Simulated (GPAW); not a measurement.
# Quasiparticle gap of NaNbSe2 (P6_3/mmc) in GPAW, part 2 of 2

How does a plane-wave GW calculation on NaNbSe2 (P6_3/mmc) run from the first input to the gap?

GPAW 26.7.0; LDA and many-body steps on it, plane waves. Known limits of the many-body steps: not at the basis limit; no spin-orbit coupling; coarse k mesh.

So far. Step 2 (Ground state): The gap is indirect, with the least direct gap 0.74 eV higher. Step 3 (Empty states on the mesh, 3×3×1 mesh, 375 bands): On this mesh the gap is 0.969 eV. The earlier step found 0.415 eV, so this mesh misses an edge.

## (4) Screening and self-energy, 3×3×1 mesh, 169 bands, screening to 60 eV

Now the one-shot GW correction: screening in the RPA, then the self-energy of the levels asked for.

This step: G0W0 on LDA, plane waves, PAW.

run.py reads:

```python
import json
import numpy as np
from gpaw.mpi import world
from gpaw.response.g0w0 import G0W0

gw = G0W0('full.gpw',
    filename='gw',
    kpts=[0, 1, 2],
    bands=(30, 34),
    ecut=60,
    nbands=169,
    integrate_gamma='WS',
    ppa=True)
gw.calculate()
res = {mode: {k: v for k, v in r.items() if k != 'sigma_eskwn'}
       for mode, r in gw.all_results.items()}

if world.rank == 0:
    with open('result.json', 'w') as f:
        json.dump(res, f, default=lambda x: x.tolist())
```

Started as:

```console
$ mpirun -n 4 gpaw python run.py
```

Numbers of over 12 decimals in the logs are rounded to 6 here.

What it wrote:

```text
Using integrator: PointIntegrator
FrequencyGridDescriptor(from 0.000+0.000j to 0.000+27.211j eV, 2 points)
Nonperiodic BCs:  [False False False]
Using integrator: PointIntegrator
FrequencyGridDescriptor(from 0.000+0.000j to 0.000+27.211j eV, 2 points)
Nonperiodic BCs:  [False False False]
  ___  _ _ _
 |   || | | |
 | | || | | |
 |__ ||_____|
 |___|

BZ k-points: Symmetries present (total): 12

  [... matrices ...]
9 k-points: 3 x 3 x 1 Monkhorst-Pack grid
3 k-points in the irreducible part of the Brillouin zone
       k-points in crystal coordinates                weights
   0:     0.00000000    0.00000000    0.00000000          1/9
   1:     0.33333333    0.00000000    0.00000000          6/9
   2:     0.33333333    0.33333333    0.00000000          2/9

Distributing spins, k-points and bands (1 x 3 x 4) over 4 processes
Number of blocks: 1

Quasi particle states:
k-points (IBZ indices): [0, 1, 2]
Band range: (30, 34)
  [... matrices ...]
Computational parameters:
Plane wave cut-off: 60 eV
Number of bands: 169
Coulomb cutoff: None
Broadening: 0.1 eV

fxc modes: GW
Kernel: RPA
Using Godby-Needs plasmon-pole approximation:
  Fitting energy: i*E0, E0 = 1.000 Hartree
Summing all q:

Calculating screened Coulomb potential
No Coulomb truncation
FrequencyGridDescriptor(from 0.000+0.000j to 0.000+27.211j eV, 2 points)
Removing empty qpoint cache files...

Calculating chi0 body with:
    Ground state adapter containing:
    Number of spins: 1
    Number of kpoints: 9
    Number of irreducible kpoints: 3
    Number of completely occupied states: 32
    Number of partially occupied states: 32
    Occupied states memory: 12.65625 M / cpu

    Linear response parametrization:
    q_c: [0.0, 0.0, 0.0]
    Number of frequency points: 2
    Planewave cutoff: 60.0
    Number of bands: 169
    Number of planewaves: 175
    Broadening (eta): 1e-06
    comm.size: 4
    kncomm.size: 4
    blockcomm.size: 1

    Memory estimate of potentially large arrays:
        chi0_wGG: 0.934601 M / cpu
Integrating chi0 body.

Symmetries of q_c:
    Direct symmetries (Uq -> q): 12
    Indirect symmetries (TUq -> q): 0
In total 12 allowed symmetries.

  [... matrices ...]
3 groups of equivalent kpoints. 66.666667% reduction.

Integral kind: response function
Integrating chi0 head and wings.

Symmetries of q_c:
    Direct symmetries (Uq -> q): 12
    Indirect symmetries (TUq -> q): 0
In total 12 allowed symmetries.

  [... matrices ...]
3 groups of equivalent kpoints. 66.666667% reduction.

Integral kind: response function wings

Calculating chi0 body with:
    Ground state adapter containing:
    Number of spins: 1
    Number of kpoints: 9
    Number of irreducible kpoints: 3
    Number of completely occupied states: 32
    Number of partially occupied states: 32
    Occupied states memory: 12.65625 M / cpu

[... the further q-points ...]

Results:
f:      Occupation numbers
eps:     KS-eigenvalues [eV]
vxc:     KS vxc [eV]
exx:     Exact exchange [eV]
sigma:   Self-energies [eV]
dsigma:  Self-energy derivatives
Z:       Renormalization factors
qp:      QP-energies [eV]

k-point 0 (0): (0.000, 0.000, 0.000)                GW
band       f     eps     vxc     exx   sigma  dsigma       Z      qp
                                                                   GW
  30   1.000   6.011 -14.173 -14.077   0.502  -0.285   0.778   6.476
  31   1.000   7.043 -17.210 -16.635   0.369  -0.289   0.776   7.775
  32   0.000   9.204 -17.873 -12.701  -3.655  -0.281   0.781  10.387
  33   0.000   9.204 -17.873 -12.701  -3.656  -0.281   0.781  10.387

k-point 1 (1): (0.333, 0.000, 0.000)                GW
band       f     eps     vxc     exx   sigma  dsigma       Z      qp
                                                                   GW
  30   1.000   5.980 -15.415 -15.788   0.990  -0.292   0.774   6.458
  31   1.000   6.131 -15.800 -16.150   1.005  -0.291   0.775   6.638
  32   0.000   8.049 -14.839 -10.276  -3.403  -0.268   0.788   8.964
  33   0.000   8.719 -15.683 -10.466  -3.877  -0.264   0.791   9.779

k-point 2 (2): (0.333, 0.333, 0.000)                GW
band       f     eps     vxc     exx   sigma  dsigma       Z      qp
                                                                   GW
  30   1.000   7.080 -16.696 -16.642   0.725  -0.291   0.775   7.684
  31   1.000   7.080 -16.696 -16.642   0.725  -0.291   0.775   7.684
  32   0.000   8.583 -18.775 -13.421  -3.671  -0.308   0.765   9.871
  33   0.000   8.586 -18.757 -13.395  -3.680  -0.308   0.765   9.872
```

Run time: 20 s. Hardware: 4 MPI ranks of Arm Neoverse V2, shared host; peak memory 1.6 GiB.

Numbers from this step:

```
G0W0 gap on the points computed              : 1.189 eV
least direct G0W0 gap on the computed points : 2.187 eV
Z at the valence top                         : 0.7756
Z at the conduction bottom                   : 0.7885
starting gap on the mesh                     : 0.9695 eV
k of the valence top                         : 0, 0, 0
k of the conduction bottom                   : 0.3333, 0, 0
```

The gap on the mesh goes from 0.97 eV to 1.19 eV, a correction of +0.22 eV. The start differs from the 0.41 eV found before because the two sample other k points.

Limits: finite bands, cutoff and mesh; no spin-orbit coupling; coarse k mesh. v1 is the top filled band, c1 the lowest empty one. Levels before and after the correction, in eV, zero at the valence-band top of each column:

```
           conduction bottom  valence top
Kohn-Sham               0.97         0.00
     G0W0               1.19         0.00
```

```
                    level  energy (eV)
Kohn-Sham            Γ v2       -1.069
Kohn-Sham            Γ v1       -0.037
Kohn-Sham         Γ c1-c2        2.124
Kohn-Sham  (0.333 0 0) v2       -1.100
Kohn-Sham  (0.333 0 0) v1       -0.949
Kohn-Sham  (0.333 0 0) c1        0.969
Kohn-Sham  (0.333 0 0) c2        1.639
     G0W0            Γ v2       -1.299
     G0W0            Γ v1        0.000
     G0W0         Γ c1-c2        2.612
     G0W0  (0.333 0 0) v2       -1.318
     G0W0  (0.333 0 0) v1       -1.137
     G0W0  (0.333 0 0) c1        1.189
     G0W0  (0.333 0 0) c2        2.003
```

## (5) Where the time went

Times are wall times on the hardware named with each run, good to a factor of about two.

```
                     step  time  share  memory (GiB)
             ground state  19 s   23 %          0.86
 empty states on the mesh  42 s   52 %           2.9
screening and self-energy  20 s   25 %           1.6
```

## (6) Summary of results

```json
{
 "LDA gap": "0.41 eV, indirect",
 "G0W0 gap on the mesh": "1.19 eV",
 "G0W0 gap over the zone (rigid shift)": "0.63 eV",
 "GW settings": "3×3×1 mesh, 169 bands, screening to 60 eV, Godby-Needs plasmon pole",
 "known limits": "not at the basis limit; no spin-orbit coupling; coarse k mesh"
}
```

**Reading.** G0W0 moves the gap on the mesh from 0.97 eV to 1.19 eV (+0.22 eV), with Z of 0.78 and 0.79 at the edges. The mesh misses the band edges by 0.55 eV in all; a rigid shift gives 0.63 eV for the zone. The dearest step here is «empty states on the mesh». Bands and cutoff are finite, so the gap is not at the basis limit. The miss can reach some tenths of an eV and take either sign; the mesh is an error of its own. These stock PAW sets were not made for GW; the filled d or f shell of Se lies in the frozen core, which bears on start and correction. A denser mesh or path gives a starting gap of 0.41 eV: the GW mesh misses a band edge, so its gaps are not the fundamental one. The 3×3×1 mesh is coarse for this cell, which bears on the long-range parts of exchange and screening. The many-body steps are scalar-relativistic: spin-orbit coupling is not in them.

[Paths, hosts, dates, memory and timing lines, banners, echoed tables and standing remarks are left out of the program output.]

[Logs are printed without paths, hosts, clocks, repeated set-up lines and the standing remarks that a program may print on its own settings, such as how far it seeks lower states.]

[Runs of the session that timed out or met a known fault of the program may be left out.]

[Hosts, paths, dates, database ids (printed as entryN), source tags and the programs' standing remarks are cut or masked in the printed files.]
